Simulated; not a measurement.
**Bands by layer and vacuum level of bilayer T-VSe2**

How far below the vacuum do the levels of bilayer T-VSe2 lie, and where along the normal do they sit? The plain 1×1 cell leaves out the charge-density wave that the real sheet forms.

Main program and level: unnamed code; DFT, PBEsol, plane-wave PAW, default files, scalar-relativistic, in the first sound run; inputs show where later runs differ.

The database entry behind the starting cell differs from later determinations by our own check (c about 0.5 % long), so it need not match the best structure at ambient conditions.

## 1. Set-up

It takes space group P-3m1 (No. 164, trigonal). The conventional cell has a = 3.355 Å, b = 3.355 Å, c = 6.134 Å, α = 90.00°, β = 90.00°, γ = 120.00°. Nearest to Se lie 3 V at 2.47 Å. Nearest to V lie 6 Se at 2.47 Å. Farther neighbours and most contacts between anions are not listed.

## 2. The crystal that the slab is cut from

The crystal itself, as given and without relaxation, is the reference for what the surface changes.

Contents of input.yaml:

```yaml
crystal:
  lattice:
    - [3.355, 0.0, 0.0]
    - [-1.6775, 2.9055152297, 0.0]
    - [0.0, 0.0, 6.134]
  atoms:
    - { symbol: Se, position: [0.6666666667, 0.3333333333, 0.75] }
    - { symbol: Se, position: [0.3333333333, 0.6666666667, 0.25] }
    - { symbol: V, position: [0.0, 0.0, 0.0], spin: 2.0 }
magnetization:
  spin_polarized: true
kpoints:
  mp_grid: { grid: [12, 12, 4] }
scf:
  occupations: { method: fermi_dirac, width: 0.02 }
  n_extra_bands: 4
hamiltonian:
  xc: pbesol
  pseudopotentials: { kind: paw }
output:
  forces: true
  stress: true
```

The run is started by

```bash
> dft run input.yaml --threads 4 --pin off --max-ram 14336MiB --backend cpu --events-out ev --progress --plain --runs-dir out
```

Numbers of over 12 decimals in the logs are rounded to 6 here.

The program printed:

```text
Warning: the band count 27 (scf.n_extra_bands) hosts the net moment |M| = 2.0000 μB (N_el = 45) but caps the reachable moment at 2·n_bands − N_el = 9.0000 μB, below the 29 bands that the automatic rule leaves for it — a moment growing past the seed, or the majority channel's smearing tail, pins there with fewer empty majority states than that count leaves; raise or omit scf.n_extra_bands unless the cap is intended
scf.n_extra_bands = 4 over 23 filled bands (N_el = 45.0): the run solves 27 bands
Engine: dft, aarch64-unknown-linux-gnu
Pseudopotentials: kind: paw
Pseudopotential: Se, paw, valence charge 16, recommended cutoff 420 eV (normal), Se.paw
Pseudopotential: V, paw, valence charge 13, recommended cutoff 420 eV (normal), V.paw
Functional definition: PBEsol
  exchange = pbesol_x
  correlation = pbesol_c
Crystal: 3 atoms, lattice volume = 59.794 Å³
Basis set: ecut = 420 eV, 1185 PW (Γ), exchange–correlation on 48×48×90 points (8 copies of the dense FFT grid, shifted against one another)
Bands: 27, of which v1, the nominal top of the filled ones, is band 23 counted from 1 (22 counted from 0)
Symmetry: 12 space group operations
Space group: P-3m1 (ITA 164), of the structure as read, at distance tolerance 3.9e-5 Å
Magnetic group: BNS 164.85 (UNI 1315), of the structure as read, at distance tolerance 3.9e-5 Å
k-points: 69 of 576
Non-local potential: Se, projectors of the file, l = 0: 2, l = 1: 2, l = 2: 3, l = 3: 1
Non-local potential: V, projectors of the file, l = 0: 3, l = 1: 2, l = 2: 3, l = 3: 1
PAW form: soft (Blöchl's): semilocal exchange-correlation on the pseudo side does not see the compensation charge
PAW frozen core: Se, regenerated for the run's functional, and the local potential with it (the file was generated under x = pbe(κ = 0.804, μ = 0.219515), c = pbe(β = 0.066725))
PAW frozen core: V, regenerated for the run's functional, and the local potential with it (the file was generated under x = pbe(κ = 0.804, μ = 0.219515), c = pbe(β = 0.066725))
PAW one-centre angular grid: Se, 590 points (default); XC on 64 Gauss nodes
PAW one-centre angular grid: V, 590 points (default); XC on 64 Gauss nodes
Initial density: superposition of atomic densities (chi_scale 0.1, normalization cell, long waves kept (reshape's long-wave potential 0.07 eV rms))
Starting moments: Σ|m| = 2 μB on 1 of 3 sites
Initial wavefunctions: pseudopotential atomic-orbital guess
Functional: x = pbesol(κ = 0.804, μ = 0.123457), c = pbesol(β = 0.046)
SCF iter   1: F=—  HF=-13736.465797 eV  |F-HF|=—  |Δ(HF+E_count)|=         —  Δρ=5.35e-2 (↑3.51e-2 ↓5.35e-2)  dr2=5.43e0  dr2_m=7.92e-1  M=0.779 μB ∫|m|=1.008 μB  β_m=0.30  ethr=3.10e-3  ⟨swp⟩=5.7  Hψ=13637  notcnv=0
Mixer restart at iter 1: flushing history
preconditioner: auto → Kerker (q_TF=auto, 2.602 Å⁻¹)  [metal: Δε(μ)=0.003 eV  Ē_g=7.204 eV  σ=0.020 eV  W_gap=0.03  n_scr=22 (ndim 8)  ℏωp=19.8 eV  f_vac=0.018  D(μ)=2.58/eV (n_scr^D=22)]
spin=Collinear: Kerker preconditioning applied to the charge; magnetization (m = ρ↑ − ρ↓) channel mixes plain (no charge-response kernel on spin).
SCF iter   2: F=—  HF=-13736.497744 eV  |F-HF|=—  |Δ(HF+E_count)|=   3.19e-2  Δρ=4.13e-2 (↑2.66e-2 ↓4.13e-2)  dr2=4.16e0  dr2_m=4.40e-1  M=0.738 μB ∫|m|=0.968 μB  β_m=0.61  ethr=3.10e-3  ⟨swp⟩=2.0  Hψ=5411  notcnv=0  defer=16
SCF iter   3: F=—  HF=-13735.717712 eV  |F-HF|=—  |Δ(HF+E_count)|=   7.80e-1  Δρ=8.53e-3 (↑8.53e-3 ↓7.41e-3)  dr2=3.82e-1  dr2_m=1.01e-3  M=0.565 μB ∫|m|=0.756 μB  β_m=0.72  ethr=3.10e-3  ⟨swp⟩=3.0  Hψ=5933  notcnv=0  defer=16
SCF iter   4: F=—  HF=-13735.823047 eV  |F-HF|=—  |Δ(HF+E_count)|=   1.05e-1  Δρ=5.09e-3 (↑4.28e-3 ↓5.09e-3)  dr2=9.24e-2  dr2_m=4.62e-4  M=0.560 μB ∫|m|=0.734 μB  β_m=0.86  ethr=8.48e-4  ⟨swp⟩=2.8  Hψ=6826  notcnv=0  defer=14
SCF iter   5: F=—  HF=-13735.852766 eV  |F-HF|=—  |Δ(HF+E_count)|=   2.97e-2  Δρ=1.53e-3 (↑1.48e-3 ↓1.53e-3)  dr2=1.89e-2  dr2_m=9.76e-6  M=0.566 μB ∫|m|=0.741 μB  β_m=0.84  ethr=2.05e-4  ⟨swp⟩=3.3  Hψ=7259  notcnv=0  defer=14
SCF iter   6: F=—  HF=-13735.849056 eV  |F-HF|=—  |Δ(HF+E_count)|=   3.71e-3  Δρ=1.00e-3 (↑1.00e-3 ↓8.70e-4)  dr2=7.35e-3  dr2_m=8.66e-6  M=0.565 μB ∫|m|=0.739 μB  β_m=0.92  ethr=4.20e-5  ⟨swp⟩=2.0  Hψ=7820  notcnv=0  defer=14
SCF iter   7: F=—  HF=-13735.849009 eV  |F-HF|=—  |Δ(HF+E_count)|=   4.73e-5  Δρ=1.03e-3 (↑1.03e-3 ↓4.89e-4)  dr2=1.97e-3  dr2_m=4.85e-5  M=0.565 μB ∫|m|=0.739 μB  β_m=0.96  ethr=1.63e-5  ⟨swp⟩=2.0  Hψ=5230  notcnv=0  defer=14
SCF iter   8: F=—  HF=-13735.849130 eV  |F-HF|=—  |Δ(HF+E_count)|=   1.21e-4  Δρ=7.69e-4 (↑7.69e-4 ↓6.54e-4)  dr2=1.49e-3  dr2_m=2.21e-6  M=0.563 μB ∫|m|=0.736 μB  β_m=0.76  ethr=4.37e-6  ⟨swp⟩=2.0  Hψ=7438  notcnv=0  defer=14
SCF iter   9: F=—  HF=-13735.849178 eV  |F-HF|=—  |Δ(HF+E_count)|=   4.77e-5  Δρ=3.06e-4 (↑3.01e-4 ↓3.06e-4)  dr2=2.75e-4  dr2_m=8.45e-8  M=0.565 μB ∫|m|=0.739 μB  β_m=0.88  ethr=3.32e-6  ⟨swp⟩=2.0  Hψ=4493  notcnv=0  defer=14
SCF iter  10: F=—  HF=-13735.849199 eV  |F-HF|=—  |Δ(HF+E_count)|=   2.09e-5  Δρ=4.06e-5 (↑2.86e-5 ↓4.06e-5)  dr2=2.87e-6  dr2_m=4.76e-8  M=0.566 μB ∫|m|=0.741 μB  β_m=0.94  ethr=6.12e-7  ⟨swp⟩=2.0  Hψ=4586  notcnv=0  defer=14
SCF iter  11: F=—  HF=-13735.849200 eV  |F-HF|=—  |Δ(HF+E_count)|=   1.23e-6  Δρ=1.21e-5 (↑7.94e-6 ↓1.21e-5)  dr2=3.22e-7  dr2_m=4.21e-9  M=0.566 μB ∫|m|=0.741 μB  β_m=0.97  ethr=6.37e-9  ⟨swp⟩=2.0  Hψ=5310  notcnv=0  defer=14
SCF iter  12: F=—  HF=-13735.849200 eV  |F-HF|=—  |Δ(HF+E_count)|=   1.37e-7  Δρ=4.34e-6 (↑4.34e-6 ↓3.59e-6)  dr2=5.47e-8  dr2_m=9.75e-11  M=0.566 μB ∫|m|=0.741 μB  β_m=0.99  ethr=7.15e-10  ⟨swp⟩=2.0  Hψ=4562  notcnv=0  defer=14
SCF iter  13: F=-13735.849200 eV  HF=-13735.849200 eV  |F-HF|=8.85e-9  |Δ(HF+E_count)|=   3.36e-9  Δρ=1.58e-6 (↑1.53e-6 ↓1.58e-6)  dr2=1.02e-8  dr2_m=3.53e-12  M=0.566 μB ∫|m|=0.741 μB  ethr=1.21e-10  ⟨swp⟩=2.0  Hψ=10244  notcnv=0
SCF 1 converged in 13 iterations: F = -13735.849200 eV  dr2 = 1.02e-8
  greatest PAW one-centre occupation: 1.000 electrons in one spin orbital (limit 2), on the Se atom at site 1 (counted from 0), in its partial waves of l = 2
SCF converged after 13 iterations
Magnetization: 0.5661 μB (22.7830 up, 22.2170 down)
Absolute magnetization: 0.7388 μB (∫|ρ↑−ρ↓|, with the PAW one-centre terms)
Spin contamination: 0.0168 ħ² per cell (⟨S²⟩ above its minimum at these occupations)
Per-site moments (μB) at R_I (Å): [(-0.027599, 1.019103), (-0.027599, 1.019103), (0.539521, 1.019103)]
Free energy (F): -13735.849200 eV
Harris-Foulkes:  -13735.849200 eV  (|F-HF|=8.85e-9)
Internal energy: -13735.847321 eV  (E = F + TS)
E sigma→0 (E₀):  -13735.848261 eV
Entropy (-TS):   -0.001879 eV (-0.626 meV/atom)
Fermi energy:    10.696727 eV
--- Per-component energies (eV) ---
  E_band       = -922.039262
  E_kinetic    = 573.205179
  E_local      = -6060.085729  (includes V_loc(G=0)·N_el)
  E_nonlocal   = -1229.100314
  E_hartree    = 2958.555238
  E_xc         = -336.534876
  E_vxc        = -361.546564  (∫ρ·V_xc dr)
  E_paw        = -4822.007867  (= ΣΔE_a)
  E_vpaw       = 238.382132  (= ΣTr[D̂ρ^β])
  E_aug_tail   = -0.000855  (compensation charges beyond the density's cutoff)
  E_ewald      = -4822.044678
  E_core_change = 2.166580  (= ΣΔE_core)
  E_smearing   = -0.001879  (= −TS)
  E_closure    = -0.000000  (closes the sum)
  Σ components = -13735.849200   (vs F -13735.849200, Δ=0.00e0)
--- Forces (eV/Å), atoms counted from 1 ---
  atom   1  Se    -0.00000000    -0.00000000    -0.12925233
  atom   2  Se    -0.00000000     0.00000000     0.12925233
  atom   3  V     -0.00000000     0.00000000     0.00000000
  max |Σ_I F_I| component: 2.31e-18 eV/Å
--- Stress (GPa, compression-positive) ---
       -2.859306       0.000000       0.000000
        0.000000      -2.859306       0.000000
       -0.000000       0.000000       0.510101
  P = ⅓ Tr σ = -1.7362 GPa (-17.362 kbar)
```

Wall time 4.4 s (4 threads of Arm Neoverse V1, shared host); peak memory 0.49 GiB.

This step gave:

```yaml
free_energy: -13735.8492 eV
energy_at_zero_smearing: -13735.8483 eV
smearing_term_ts: 0.001879 eV
fermi_energy: 10.70 eV
magnetization: 0.5661 μB
absolute_magnetization: 0.7388 μB
site_moments: -0.02760, -0.02760, 0.5395 μB
symmetry_operations: 12
pressure: -1.736 GPa
```

This run is spin-polarised, with a net moment of 0.57 μB a cell.

## 3. Relaxation

System of this step: VSe2. The cell holds 6 atoms: 4 Se and 2 V. Cell: a = 3.355 Å, b = 3.355 Å, c = 24.201 Å, α = 90.0°, β = 90.0°, γ = 120.0°. It derives from VSe2. How the cell was made: sheets cut from a layered crystal; 2 sheets. Regions: L1, 1 atom (1 Se); L2, 1 atom (1 V); L3, 1 atom (1 Se); rest, 3 atoms (2 Se and 1 V). Vacuum lies along c.

The cut or typed positions aren't at rest, and spectra shift with geometry, so the relaxation comes first. A dispersion term is on, which sets the spacing of the sheets.

Contents of input.yaml:

```yaml
crystal:
  lattice:
    - [3.355, 0.0, 0.0]
    - [-1.6775, 2.90551523, 0.0]
    - [0.0, 0.0, 24.201]
  atoms:
    - { symbol: Se, position: [0.333333333, 0.666666667, 0.690095451] }
    - { symbol: V, position: [0.0, 0.0, 0.6267303], spin: 2.0 }
    - { symbol: Se, position: [0.666666667, 0.333333333, 0.56336515] }
    - { symbol: Se, position: [0.333333333, 0.666666667, 0.43663485] }
    - { symbol: V, position: [0.0, 0.0, 0.3732697], spin: 2.0 }
    - { symbol: Se, position: [0.666666667, 0.333333333, 0.309904549] }
magnetization:
  spin_polarized: true
kpoints:
  mp_grid: { grid: [6, 6, 1] }
scf:
  occupations: { method: fermi_dirac, width: 0.02 }
  n_extra_bands: 8
hamiltonian:
  xc: pbesol
  pseudopotentials: { kind: paw }
  dispersion: d3bj
output:
  forces: true
  write_potential: true
  volumetric_format: []
relax:
  f_tol: 0.03
  max_steps: 45
```

The program printed:

```text
[...]
Crystal: 6 atoms, lattice volume = 235.911 Å³
Basis set: ecut = 420 eV, 4641 PW (Γ), exchange–correlation on 48×48×324 points (8 copies of the dense FFT grid, shifted against one another)
Bands: 53, of which v1, the nominal top of the filled ones, is band 45 counted from 1 (44 counted from 0)
Symmetry: 12 space group operations
[...]
k-points: 7 of 36
[...]
Starting moments: Σ|m| = 4 μB on 2 of 6 sites
[...]
SCF iter   1: F=—  HF=-27473.923120 eV  |F-HF|=—  |Δ(HF+E_count)|=         —  Δρ=2.83e-2 (↑2.83e-2 ↓1.48e-2)  dr2=2.83e0  dr2_m=5.67e-1  M=2.215 μB ∫|m|=3.432 μB  β_m=0.30  ethr=3.10e-3  ⟨swp⟩=8.6  Hψ=2905  notcnv=0
[...]
spin=Collinear: Resta preconditioning applied to the charge; magnetization (m = ρ↑ − ρ↓) channel mixes plain (no charge-response kernel on spin).
SCF iter   2: F=—  HF=-27472.892292 eV  |F-HF|=—  |Δ(HF+E_count)|=    1.03e0  Δρ=1.37e-2 (↑1.37e-2 ↓1.27e-2)  dr2=1.19e0  dr2_m=2.46e-1  M=2.197 μB ∫|m|=3.437 μB  β_m=0.44  ethr=3.10e-3  ⟨swp⟩=2.0  Hψ=1072  notcnv=0  defer=21
[...]
spin=Collinear: LDOS preconditioning applied to the charge; magnetization (m = ρ↑ − ρ↓) channel mixes plain (no charge-response kernel on spin).
SCF iter   3: F=—  HF=-27473.249030 eV  |F-HF|=—  |Δ(HF+E_count)|=   3.57e-1  Δρ=1.01e-2 (↑1.01e-2 ↓6.20e-3)  dr2=2.21e-1  dr2_m=1.21e-1  M=1.990 μB ∫|m|=3.188 μB  β_m=0.44  ethr=1.32e-3  ⟨swp⟩=2.6  Hψ=1061  notcnv=0  defer=21
[...]
SCF iter  11: F=-27473.577104 eV  HF=-27473.577104 eV  |F-HF|=1.40e-7  |Δ(HF+E_count)|=   7.64e-7  Δρ=3.72e-6 (↑3.72e-6 ↓2.36e-6)  dr2=1.66e-7  dr2_m=3.87e-9  M=1.218 μB ∫|m|=1.610 μB  ethr=1.12e-9  ⟨swp⟩=7.9  Hψ=5066  notcnv=0
SCF 1 converged in 11 iterations: F = -27473.577104 eV  dr2 = 1.66e-7
[...]
relax step   1: F+E_penalty+E_count = -27473.57710428 eV  Δ(F+E_penalty+E_count) = +0.000e0 eV  max|allowed force component| = 1.774e-1 eV/Å  Δτ_max = 0.0000 Å  (11 SCF iters, dr2 threshold 2.25e-5 eV, accepted)
[...]
Starting moments: Σ|m| = 4 μB on 2 of 6 sites; this step starts from the density that it was given
[...]
iter 1 solved again at ethr=4.30e-4 eV; its pass at ethr=3.10e-3 eV (dr2=3.87e-1 eV) is discarded
[...]
SCF iter   9: F=-27473.643788 eV  HF=-27473.643789 eV  |F-HF|=6.98e-7  |Δ(HF+E_count)|=   2.42e-7  Δρ=7.56e-6 (↑7.56e-6 ↓5.52e-6)  dr2=7.27e-7  dr2_m=2.82e-9  M=1.159 μB ∫|m|=1.546 μB  ethr=1.45e-9  ⟨swp⟩=7.9  Hψ=5245  notcnv=0
SCF 2 converged in 9 iterations: F = -27473.643788 eV  dr2 = 7.27e-7
relax step   2: F+E_penalty+E_count = -27473.64378781 eV  Δ(F+E_penalty+E_count) = -6.668e-2 eV  max|allowed force component| = 1.498e-1 eV/Å  Δτ_max = 0.1920 Å  (9 SCF iters, dr2 threshold 1.97e-6 eV, accepted)
SCF iter   1: F=—  HF=-27473.613555 eV  |F-HF|=—  |Δ(HF+E_count)|=         —  Δρ=8.25e-3 (↑8.25e-3 ↓6.23e-3)  dr2=7.11e-2  dr2_m=1.01e-1  M=1.098 μB ∫|m|=1.467 μB  β_m=0.30  ethr=8.27e-4  ⟨swp⟩=4.1  Hψ=1669  notcnv=0  defer=4
[...]
SCF iter   9: F=-27473.650587 eV  HF=-27473.650587 eV  |F-HF|=1.45e-7  |Δ(HF+E_count)|=   3.68e-9  Δρ=3.89e-6 (↑3.89e-6 ↓3.23e-6)  dr2=1.80e-7  dr2_m=2.91e-10  M=1.093 μB ∫|m|=1.452 μB  ethr=1.56e-9  ⟨swp⟩=9.7  Hψ=4748  notcnv=0
SCF 3 converged in 9 iterations: F = -27473.650587 eV  dr2 = 1.80e-7
relax step   3: F+E_penalty+E_count = -27473.65058725 eV  Δ(F+E_penalty+E_count) = -6.799e-3 eV  max|allowed force component| = 1.554e-1 eV/Å  Δτ_max = 0.0847 Å  (9 SCF iters, dr2 threshold 1.40e-6 eV, accepted)
[...]
relax step   4: F+E_penalty+E_count = -27473.65289858 eV  Δ(F+E_penalty+E_count) = -2.311e-3 eV  max|allowed force component| = 3.586e-2 eV/Å  Δτ_max = 0.0314 Å  (7 SCF iters, dr2 threshold 1.72e-5 eV, accepted)
SCF iter   1: F=—  HF=-27473.653021 eV  |F-HF|=—  |Δ(HF+E_count)|=         —  Δρ=3.01e-4 (↑3.01e-4 ↓2.43e-4)  dr2=1.00e-4  dr2_m=1.39e-4  M=1.117 μB ∫|m|=1.478 μB  β_m=0.65  ethr=9.65e-7  ⟨swp⟩=2.0  Hψ=1316  notcnv=0  defer=28
[...]
SCF iter   8: F=-27473.653107 eV  HF=-27473.653107 eV  |F-HF|=2.92e-8  |Δ(HF+E_count)|=   1.92e-8  Δρ=1.54e-6 (↑1.20e-6 ↓1.54e-6)  dr2=3.28e-8  dr2_m=8.80e-11  M=1.113 μB ∫|m|=1.473 μB  ethr=9.07e-12  ⟨swp⟩=6.1  Hψ=4377  notcnv=0
SCF 5 converged in 8 iterations: F = -27473.653107 eV  dr2 = 3.28e-8
relax step   5: F+E_penalty+E_count = -27473.65310678 eV  Δ(F+E_penalty+E_count) = -2.082e-4 eV  max|allowed force component| = 1.727e-3 eV/Å  Δτ_max = 0.0049 Å  (8 SCF iters, accepted)
NSCF: frozen V_eff on 7 k-points
the band table was solved once a step of the walk had ended and its energy, with any forces and stress, was formed, with the checks that follow a solve (3509 applications of the Hamiltonian). They found nothing against the state; the energy, forces and stress were not computed again (output.eigenvalues in the input reference)
WARN: The output density's exchange-correlation potential varies sharply where the density is thin. Do not read a vacuum level from v_tot or v_xc, or from such a field of the output density. On a cell that repeats whose density bears no net charge and no dipole along the vacuum's axis use v_es (v_loc + v_h of the components); under efield.dipole_correction with no amplitude use v_es + v_field, which holds any externa [...]
an SCF from antiferromagnetic starting moments (0.00, -2.00, 0.00, 0.00, 2.00, 0.00 Bohr magnetons, atom by atom) was not made, so that it is not known whether that order lies lower: the deck asks for what bars it, or types moments that do (magnetization.spin_polarized, in the input reference, names some of the keys), or the run goes by scf.lower_state_search: light, the default, which as a rule tries one only behind [...]
SCF converged after 8 iterations
Magnetization: 1.1131 μB (45.5566 up, 44.4434 down)
Absolute magnetization: 1.4652 μB (∫|ρ↑−ρ↓|, with the PAW one-centre terms)
[...]
Per-site moments (μB) at R_I (Å): [(-0.030847, 1.022294), (0.538260, 1.016600), (-0.030653, 1.016600), (-0.030653, 1.016600), (0.538260, 1.016600), (-0.030847, 1.022294)]
Free energy (F): -27473.653107 eV
[...]
Internal energy: -27473.648905 eV  (E = F + TS)
E sigma→0 (E₀):  -27473.651006 eV
Entropy (-TS):   -0.004201 eV (-0.700 meV/atom)
Fermi energy:    2.978149 eV
[...]
--- Forces (eV/Å), atoms counted from 1 ---
  atom   1  Se     0.00000000     0.00000000    -0.00172669
  atom   2  V      0.00000000    -0.00000000    -0.00027476
  atom   3  Se    -0.00000000     0.00000000     0.00135074
  atom   4  Se     0.00000000     0.00000000    -0.00135074
  atom   5  V     -0.00000000     0.00000000     0.00027476
  atom   6  Se    -0.00000000    -0.00000000     0.00172669
  max |Σ_I F_I| component: 2.31e-18 eV/Å
--- Band table (eV; the first three rows and the last of 14) ---
  k-point 0 ↑: bands = [... 41 lower, 2.4837, 2.4945, 2.4945, 2.6832, 3.5004, 3.5004, 3.5008, 3.7259, ... 4 higher]
  k-point 1 ↑: bands = [... 41 lower, 1.8676, 1.9797, 2.0804, 2.4895, 2.7094, 3.5145, 3.7556, 3.9732, ... 4 higher]
  k-point 2 ↑: bands = [... 41 lower, 1.4101, 1.5320, 1.7593, 2.0617, 2.3039, 3.5340, 3.6472, 3.6797, ... 4 higher]
  k-point 6 ↓: bands = [... 41 lower, 0.0597, 0.4137, 0.4137, 3.8714, 3.8771, 3.8818, 3.8818, 4.1831, ... 4 higher]
--- Relaxed structure (5 steps of the walk, 5 accepted, 0 SCFs on fresh bases) ---
  F+E_penalty+E_count = -27473.65310678 eV   max|allowed force component| = 1.727e-3 eV/Å
  atoms:
    - { symbol: Se, position: [0.333333, 0.666667, 0.680501] }
    - { symbol: V, position: [-8.094751347107108e-18, 0, 0.616623] }
    - { symbol: Se, position: [0.666667, 0.333333, 0.553662] }
    - { symbol: Se, position: [0.333333, 0.666667, 0.446338] }
    - { symbol: V, position: [8.094751347107074e-18, 0, 0.383377] }
    - { symbol: Se, position: [0.666667, 0.333333, 0.319499] }
```

It took 15 s on 4 threads; peak memory 0.73 GiB; 55 s of CPU time.

Relaxation path:

| step | energy less that of the first step (eV) | largest force component (eV/Å) |
| --- | --- | --- |
| 1 | 0.0000 | 0.1774 |
| 2 | -0.0667 | 0.1498 |
| 3 | -0.0735 | 0.1554 |
| 4 | -0.0758 | 0.0359 |
| 5 | -0.0760 | 0.0017 |

Forces are held to the 12 operations that the run works with; a distortion that breaks them can't arise in this run.

The atoms that moved most (Å):

| atom | dx | dy | dz | length |
| --- | --- | --- | --- | --- |
| V5 | 0.000 | 0.000 | 0.245 | 0.245 |
| V2 | 0.000 | 0.000 | -0.245 | 0.245 |
| Se4 | 0.000 | 0.000 | 0.235 | 0.235 |
| Se3 | 0.000 | 0.000 | -0.235 | 0.235 |
| Se1 | 0.000 | 0.000 | -0.232 | 0.232 |
| Se6 | 0.000 | 0.000 | 0.232 | 0.232 |

Final coordinates:

```xyz
6
Lattice="3.3550 0.0000 0.0000 -1.6775 2.9055 0.0000 0.0000 0.0000 24.2010" Properties=species:S:1:pos:R:3
Se    0.0000    1.9370   16.4688
V     0.0000    0.0000   14.9229
Se    1.6775    0.9685   13.3992
Se    0.0000    1.9370   10.8018
V     0.0000    0.0000    9.2781
Se    1.6775    0.9685    7.7322
```

This step gave:

* free energy: -27473.6531 eV
* energy at zero smearing: -27473.6510 eV
* smearing term TS: 0.004201 eV
* Fermi energy: 2.978 eV
* magnetization: 1.113 μB
* absolute magnetization: 1.465 μB
* site moments: -0.03085, 0.5383, -0.03065, -0.03065, 0.5383, -0.03085 μB
* work function, upper face: 5.064 eV
* work function, lower face: 5.064 eV

The relaxation ends 13 meV an atom lower, with a largest force component of 0.0017 eV/Å.

(Continued in part 2 of 4.)

[Logs are printed without paths, hosts, clocks, repeated set-up lines and the standing remarks that a program may print on its own settings, such as how far it seeks lower states.]

[Hosts, paths, dates, database ids (printed as entryN), source tags and the programs' standing remarks are cut or masked in the printed files.]

[Maps of the electrostatic potential energy from the program leave out the sawtooth potential of an applied field or a dipole correction, so their vacuum need not be flat; work functions include it.]
